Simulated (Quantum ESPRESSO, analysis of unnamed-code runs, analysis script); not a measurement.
## How much does a low cutoff cost Ti_Al in AlN (P6_3mc)? (Quantum ESPRESSO)

Aim: the levels and formation energies of Ti_Al in AlN (P6_3mc), first at a low plane-wave cutoff, which gives cheap structures, then at a higher one. The model is a cell of 72 host atoms with 1 Al taken out and 1 Ti put in.

Main program and level: Quantum ESPRESSO 7.5; two cutoffs on one cell.

## 1. The structure

The cell holds 72 atoms: 35 Al, 36 N and 1 Ti. Cell: a = 9.345 Å, b = 9.345 Å, c = 9.978 Å, α = 90.0°, β = 90.0°, γ = 120.0°. It derives from AlN (space group P6_3mc). Nearest the centre at fractional (0.444, 0.556, 0.500): Ti34 at 0.00 Å, N11 at 1.89 Å, N43 at 1.89 Å, N35 at 1.89 Å, N40 at 1.90 Å, Al9 at 3.08 Å, Al13 at 3.08 Å, Al45 at 3.08 Å.

As a file:

```xyz
72
Lattice="9.3450 0.0000 0.0000 -4.6725 8.0930 0.0000 0.0000 0.0000 9.9778" Properties=species:S:1:pos:R:3 pbc="T T T"
Al    1.5575    0.8992    2.4901
Al    0.0000    1.7984    4.9845
N     1.5575    0.8992    4.3946
N     0.0000    1.7984    1.9002
Al    1.5575    0.8992    7.4790
Al    0.0000    1.7984    9.9734
N     1.5575    0.8992    9.3835
N     0.0000    1.7984    6.8891
Al    0.0000    3.5969    2.4901
Al   -1.5575    4.4961    4.9845
N     0.0000    3.5969    4.3946
N    -1.5575    4.4961    1.9002
Al    0.0000    3.5969    7.4790
Al   -1.5575    4.4961    9.9734
N     0.0000    3.5969    9.3835
N    -1.5575    4.4961    6.8891
Al   -1.5575    6.2945    2.4901
Al   -3.1150    7.1938    4.9845
N    -1.5575    6.2945    4.3946
N    -3.1150    7.1938    1.9002
Al   -1.5575    6.2945    7.4790
Al   -3.1150    7.1938    9.9734
N    -1.5575    6.2945    9.3835
N    -3.1150    7.1938    6.8891
Al    4.6725    0.8992    2.4901
Al    3.1150    1.7984    4.9845
N     4.6725    0.8992    4.3946
N     3.1150    1.7984    1.9002
Al    4.6725    0.8992    7.4790
Al    3.1150    1.7984    9.9734
N     4.6725    0.8992    9.3835
N     3.1150    1.7984    6.8891
Al    3.1150    3.5969    2.4901
Ti    1.5575    4.4961    4.9845
N     3.1150    3.5969    4.3946
N     1.5575    4.4961    1.9002
Al    3.1150    3.5969    7.4790
Al    1.5575    4.4961    9.9734
N     3.1150    3.5969    9.3835
N     1.5575    4.4961    6.8891
Al    1.5575    6.2945    2.4901
Al    0.0000    7.1938    4.9845
N     1.5575    6.2945    4.3946
N     0.0000    7.1938    1.9002
Al    1.5575    6.2945    7.4790
Al    0.0000    7.1938    9.9734
N     1.5575    6.2945    9.3835
N     0.0000    7.1938    6.8891
Al    7.7875    0.8992    2.4901
Al    6.2300    1.7984    4.9845
N     7.7875    0.8992    4.3946
N     6.2300    1.7984    1.9002
Al    7.7875    0.8992    7.4790
Al    6.2300    1.7984    9.9734
N     7.7875    0.8992    9.3835
N     6.2300    1.7984    6.8891
Al    6.2300    3.5969    2.4901
Al    4.6725    4.4961    4.9845
N     6.2300    3.5969    4.3946
N     4.6725    4.4961    1.9002
Al    6.2300    3.5969    7.4790
Al    4.6725    4.4961    9.9734
N     6.2300    3.5969    9.3835
N     4.6725    4.4961    6.8891
Al    4.6725    6.2945    2.4901
Al    3.1150    7.1938    4.9845
N     4.6725    6.2945    4.3946
N     3.1150    7.1938    1.9002
Al    4.6725    6.2945    7.4790
Al    3.1150    7.1938    9.9734
N     4.6725    6.2945    9.3835
N     3.1150    7.1938    6.8891
```

Screening for the image-charge correction: ε∞ = (4.51, 4.51, 4.73) along x, y and z, ε0 = (8.19, 8.19, 9.69) along x, y and z, from a response run on this crystal (DFPT, PBEsol, ph.x of Quantum ESPRESSO) at that run's own cell.

The cell's shortest repeat is 9.3 Å.

## 2. The charge states at 27 Ry

Each charge needs its own total energy at its own relaxed structure. The atoms start from small random displacements, which break the symmetry of the ideal sites. A uniform background keeps charged cells neutral.

Method: Quantum ESPRESSO plane-wave DFT, PBEsol, GBRV 1.5 PBEsol potentials. One state in full; the table below says how the others differ.

Contents of pw.in:

```
&CONTROL
  calculation = 'relax'
  prefix = 'pwscf'
  outdir = './tmp'
  pseudo_dir = './pseudo'
  tprnfor = .true.
  disk_io = 'low'
  nstep = 70
  forc_conv_thr = 0.00097
  etot_conv_thr = 0.0001
/
&SYSTEM
  ibrav = 0
  nat = 72
  ntyp = 3
  ecutwfc = 27
  ecutrho = 216
  nbnd = 152
  occupations = 'fixed'
  tot_charge = 1
  nosym = .true.
/
&ELECTRONS
  conv_thr = 7d-08
  electron_maxstep = 100
  mixing_beta = 0.5
/
&IONS
  ion_dynamics = 'bfgs'
/
ATOMIC_SPECIES
Al    26.9815 al_pbesol_v1.uspp.F.UPF
N     14.0070 n_pbesol_v1.2.uspp.F.UPF
Ti    47.8670 ti_pbesol_v1.4.uspp.F.UPF
CELL_PARAMETERS angstrom
   9.3449669904   -0.0000000009    0.0000000000
  -4.6724836455    8.0929788936    0.0000000000
   0.0000000000    0.0000000000    9.9778323648
ATOMIC_POSITIONS crystal
Al     0.2268142707    0.1122042214    0.2527181950
Al     0.1135827882    0.2213215467    0.4954269883
[... 6 atom lines left out ...]
Al     0.2248949938    0.4505133402    0.2486856191
Al     0.1152614761    0.5612815362    0.5010056683
N      0.2259863654    0.4501193855    0.4422199867
[... 21 atom lines left out ...]
Al     0.5497637842    0.4403501693    0.2482253791
Ti     0.4475523578    0.5542583774    0.5029704860
N      0.5581119739    0.4482605842    0.4443330615
N      0.4408634077    0.5501638635    0.1881372394
Al     0.5514256232    0.4435939197    0.7531099221
[... 2 atom lines left out ...]
N      0.4468014189    0.5610395765    0.6927186824
[... 2 atom lines left out ...]
N      0.5515990745    0.7786249601    0.4432339656
[... 1 atom line left out ...]
Al     0.5551470584    0.7724318745    0.7509068961
[... 12 atom lines left out ...]
Al     0.7718966307    0.5523828758    0.4980410936
[... 13 atom lines left out ...]
N      0.7826484062    0.8915181420    0.6935167985
K_POINTS crystal
1
0.25 0.25 0.25 1.0
```

Contents of pp_potential.in:

```
&INPUTPP
  prefix = 'pwscf'
  outdir = './tmp'
  filplot = 'potential.dat'
  plot_num = 11
/
&PLOT
  nfile = 1
  filepp(1) = 'potential.dat'
  iflag = 3
  output_format = 6
  fileout = 'potential.cube'
/
```

Started as:

```console
$ OMP_NUM_THREADS=1 mpirun -n 2 pw.x -in pw.in > pw.out
$ OMP_NUM_THREADS=1 mpirun -n 2 pp.x -in pp_potential.in > pp_potential.out
```

The program printed:

```text
[shortened: banners, details of potentials and solvers, and blank lines are left out]
     bravais-lattice index     =            0
     lattice parameter (alat)  =      17.6594  a.u.
     unit-cell volume          =    5092.3587 (a.u.)^3
     number of atoms/cell      =           72
     number of atomic types    =            3
     number of electrons       =       296.00
     number of Kohn-Sham states=          152
     kinetic-energy cutoff     =      27.0000  Ry
     charge density cutoff     =     216.0000  Ry
     scf convergence threshold =      7.0E-08
     mixing beta               =       0.5000
     number of iterations used =            8  plain     mixing
     energy convergence thresh.=      1.0E-04
     force convergence thresh. =      9.7E-04
     Exchange-correlation= SLA  PW   PSX  PSC
                           (   1   4  10   8   0   0   0)
     nstep                     =           70
     crystal axes: (cart. coord. in units of alat)
               a(1) = (   1.000000  -0.000000   0.000000 )
[...]
total energy              =   -1083.51838923 Ry
     estimated scf accuracy    <       0.00000001 Ry
     iteration #  7     ecut=    27.00 Ry     beta= 0.50
[...]
k = 0.2500 0.4330 0.2341 ( 12071 PWs)   bands (ev):
   -48.6362 -25.1036 -25.0998 -25.0903  -7.7250  -7.3995  -7.3948  -7.2757
[...]
highest occupied, lowest unoccupied level (ev):     6.9077   10.3467
!    total energy              =   -1083.51838923 Ry
     estimated scf accuracy    <          6.6E-10 Ry
[...]
convergence has been achieved in   7 iterations
     Forces acting on atoms (cartesian axes, Ry/au):
     atom    1 type  1   force =     0.00008007    0.00029351    0.00014259
[...]
Total force =     0.004503     Total SCF correction =     0.000060
[...]
bfgs converged in  11 scf cycles and  10 bfgs steps
[...]
End of BFGS Geometry Optimization
     Final energy             =   -1083.5183892319 Ry
[...]
ATOMIC_POSITIONS (crystal)
Al               0.2223989201        0.1114475016        0.2492367225
[...]
JOB DONE.
```

It took 11 min on 2 MPI ranks of Arm Neoverse V1, shared host; peak memory 1.1 GiB; 22 min of CPU time.

The runs, on 2 MPI ranks of Arm Neoverse V1, shared host:

```csv
charge,moment held (μB),k-points,occupations,outcome,force calls,largest force component (eV/Å),time
+1,no spin,"one point at (¼, ¼, ¼)",fixed,converged,11,0.022,11 min
0,1,"one point at (¼, ¼, ¼)",fixed,converged,13,0.021,27 min
```

## 3. The charge states at 40 Ry

Each charge needs its own total energy at its own relaxed structure. These runs start from structures relaxed at a lower cutoff in the same cell. A uniform background keeps charged cells neutral.

Method: Quantum ESPRESSO plane-wave DFT, PBEsol, GBRV 1.5 PBEsol potentials. One state in full; the table below says how the others differ.

Contents of pw.in:

```
&CONTROL
  calculation = 'relax'
  prefix = 'pwscf'
  outdir = './tmp'
  pseudo_dir = './pseudo'
  tprnfor = .true.
  disk_io = 'low'
  nstep = 70
  forc_conv_thr = 0.00097
  etot_conv_thr = 0.0001
/
&SYSTEM
  ibrav = 0
  nat = 72
  ntyp = 3
  ecutwfc = 40
  ecutrho = 324
  nbnd = 152
  occupations = 'fixed'
  tot_charge = 1
  nosym = .true.
/
&ELECTRONS
  conv_thr = 7d-08
  electron_maxstep = 100
  mixing_beta = 0.5
/
&IONS
  ion_dynamics = 'bfgs'
/
ATOMIC_SPECIES
Al    26.9815 al_pbesol_v1.uspp.F.UPF
N     14.0070 n_pbesol_v1.2.uspp.F.UPF
Ti    47.8670 ti_pbesol_v1.4.uspp.F.UPF
CELL_PARAMETERS angstrom
   9.3449669907   -0.0000000009    0.0000000000
  -4.6724836458    8.0929788935    0.0000000000
   0.0000000000    0.0000000000    9.9778323650
ATOMIC_POSITIONS angstrom
Al     1.5575739389    0.9019422778    2.4868422365
Al    -0.0066105569    1.7763020783    4.9933859111
[... 6 atom lines left out ...]
Al    -0.0118268175    3.5993319888    2.4554131750
[... 1 atom line left out ...]
N     -0.0281545046    3.5946914429    4.3855447093
[... 1 atom line left out ...]
Al    -0.0243269304    3.5898339727    7.4964736193
[... 19 atom lines left out ...]
Al     3.1289363777    3.5937693150    2.4531170003
Ti     1.5606711722    4.5026079540    4.9527682304
N      3.1384830551    3.5879557783    4.3849121429
N      1.5616777446    4.5029608031    1.9232619692
Al     3.1381148759    3.5869309093    7.4970573081
[... 2 atom lines left out ...]
N      1.5616975663    4.5021295545    6.8784000334
Al     1.5583949698    6.3181394183    2.4550208800
[... 1 atom line left out ...]
N      1.5543765013    6.3323471108    4.3857992663
[... 1 atom line left out ...]
Al     1.5596785838    6.3291624601    7.4963816388
[... 26 atom lines left out ...]
N      3.1176817386    7.1998309991    6.8883125107
K_POINTS crystal
1
0.25 0.25 0.25 1.0
```

pp_potential.in is that of step 2.

The program printed:

```text
[shortened: banners, details of potentials and solvers, and blank lines are left out]
[banner, memory and clock lines left out]
     bravais-lattice index     =            0
     lattice parameter (alat)  =      17.6594  a.u.
     unit-cell volume          =    5092.3587 (a.u.)^3
     number of atoms/cell      =           72
     number of atomic types    =            3
     number of electrons       =       296.00
     number of Kohn-Sham states=          152
     kinetic-energy cutoff     =      40.0000  Ry
     charge density cutoff     =     324.0000  Ry
     scf convergence threshold =      7.0E-08
     mixing beta               =       0.5000
     number of iterations used =            8  plain     mixing
     energy convergence thresh.=      1.0E-04
     force convergence thresh. =      9.7E-04
     Exchange-correlation= SLA  PW   PSX  PSC
                           (   1   4  10   8   0   0   0)
     nstep                     =           70
     crystal axes: (cart. coord. in units of alat)
[...]
energy             new  =   -1084.1838396903 Ry
     new trust radius        =       0.0031582654 bohr
[...]
ATOMIC_POSITIONS (angstrom)
Al               1.5576134744        0.9020892639        2.4869089241
[...]
Self-consistent Calculation
[...]
k = 0.2500 0.4330 0.2341 ( 21770 PWs)   bands (ev):
   -48.5954 -25.0644 -25.0600 -25.0509  -7.6977  -7.3712  -7.3665  -7.2464
[...]
highest occupied, lowest unoccupied level (ev):     6.8928   10.3606
!    total energy              =   -1084.18390337 Ry
[...]
convergence has been achieved in   7 iterations
     Forces acting on atoms (cartesian axes, Ry/au):
     atom    1 type  1   force =     0.00002679    0.00014256    0.00013188
[...]
Total force =     0.002426     Total SCF correction =     0.000051
[...]
bfgs converged in   3 scf cycles and   2 bfgs steps
[...]
End of BFGS Geometry Optimization
     Final energy             =   -1084.1839033693 Ry
[...]
ATOMIC_POSITIONS (angstrom)
Al               1.5576636979        0.9023618132        2.4870863978
```

Run time: 5.5 min. Hardware: 2 MPI ranks; peak memory 2 GiB.

The runs, on 2 MPI ranks of Arm Neoverse V1, shared host:

```csv
charge,moment held (μB),k-points,occupations,outcome,force calls,largest force component (eV/Å),time
+1,no spin,"one point at (¼, ¼, ¼)",fixed,converged,3,0.017,5.5 min
0,1,"one point at (¼, ¼, ¼)",fixed,converged,3,0.015,11 min
```

## 4. Corrections

A charged cell interacts with its periodic copies and the background. The energy of a point charge, screened by the host's static dielectric constant, removes the leading part. The potential at far atoms (Gaussian weight of 0.7 Å), less the host's and less the model's, gives a shift, which enters times the charge. Each cutoff has its own host run, band edges and elemental references.

The cutoff of 27 Ry, by state, in eV:

```csv
charge,moment (μB),"energy over the host, electrons at the valence top",point-charge term,shift at far sites,its spread,correction
0,1,-1528.62,0.000,0.135,0.018,0.000
+1,0,-1532.13,0.261,0.119,0.026,0.380
```

The cutoff of 40 Ry, by state, in eV:

```csv
charge,moment (μB),"energy over the host, electrons at the valence top",point-charge term,shift at far sites,its spread,correction
0,1,-1528.67,0.000,0.134,0.018,0.000
+1,0,-1532.20,0.261,0.119,0.027,0.380
```

## 5. Side by side

Gap and levels in eV, each from its own valence top; in brackets without the correction:

```csv
cutoff,gap,(+1/0)
27 Ry,4.038,3.127 (3.507)
40 Ry,4.075,3.152 (3.532)
```

Formation energies in eV, Fermi level at the valence top, the exchanged atoms taken from or given to their elements:

```csv
charge,27 Ry,40 Ry,difference
+1,-1.430,-1.449,-0.019
0,1.697,1.703,0.006
```

## 6. What came out

| Quantity | Value |
| --- | --- |
| difference in the gap | 0.037 eV |
| largest difference in a level | 0.025 eV |
| largest difference in a formation energy | 0.019 eV |

What this shows: The corrected levels differ by at most 0.025 eV, the gaps by 0.037 eV and the formation energies by 0.019 eV. The cutoff of 27 Ry gives (+1/0) at 3.13 eV above the valence top, in a gap of 4.04 eV (charges 0 to +1 were run). The cutoff of 40 Ry gives (+1/0) at 3.15 eV above the valence top, in a gap of 4.08 eV (charges 0 to +1 were run). From the first structures the second relaxations gained under 0.001 eV. The remarks that follow take the numbers of the cutoff of 40 Ry. At this k-point the host supercell misses the unit cell's energy on a dense mesh by 0.016 eV an atom, so the levels may move on a mesh. At charge 0, the lowest that was run, an empty one-electron level stands about 3.8 eV above the valence top, so further levels may lie in the gap at charges that weren't run. Under Al-rich conditions the lowest formation energy of the charges run is negative for Fermi levels from 0.00 to 1.45 eV. Under N-rich conditions the lowest formation energy of the charges run is negative for Fermi levels from 0.00 to 4.08 eV. The foreign element is taken from its own standard phase; compounds that it forms with the host's elements would lower its chemical potential, for oxides and fluorides by several eV, and raise these energies as much, so the negative values may come from the reference alone. Where the chemical potentials rest on the N2 molecule, as in the limit rich in that element, it is taken at 0 K, with no correction of the binding and no zero-point energy. Core time for the states listed: 76 min with the cutoff of 27 Ry, from displaced ideal sites, 33 min with the cutoff of 40 Ry from relaxed ones, on shared hosts. Two cutoffs alone don't show that the higher one is converged. Limits: one k-point off the zone centre stands for the whole zone; PBEsol makes the gap too small and tends to spread out bound carriers.

[Logs are printed without paths, hosts, clocks, repeated set-up lines and the standing remarks that a program may print on its own settings, such as how far it seeks lower states.]

[Hosts, paths, dates, database ids (printed as entryN), source tags and the programs' standing remarks are cut or masked in the printed files.]

[Where a table of states has a column of steps, it counts the stored structures, which are thinned; the runs took as many ionic steps or more.]

[For some hosts the program warned that the k-mesh of the response run may be too coarse for force constants and the static dielectric constant; such warnings are not shown here.]
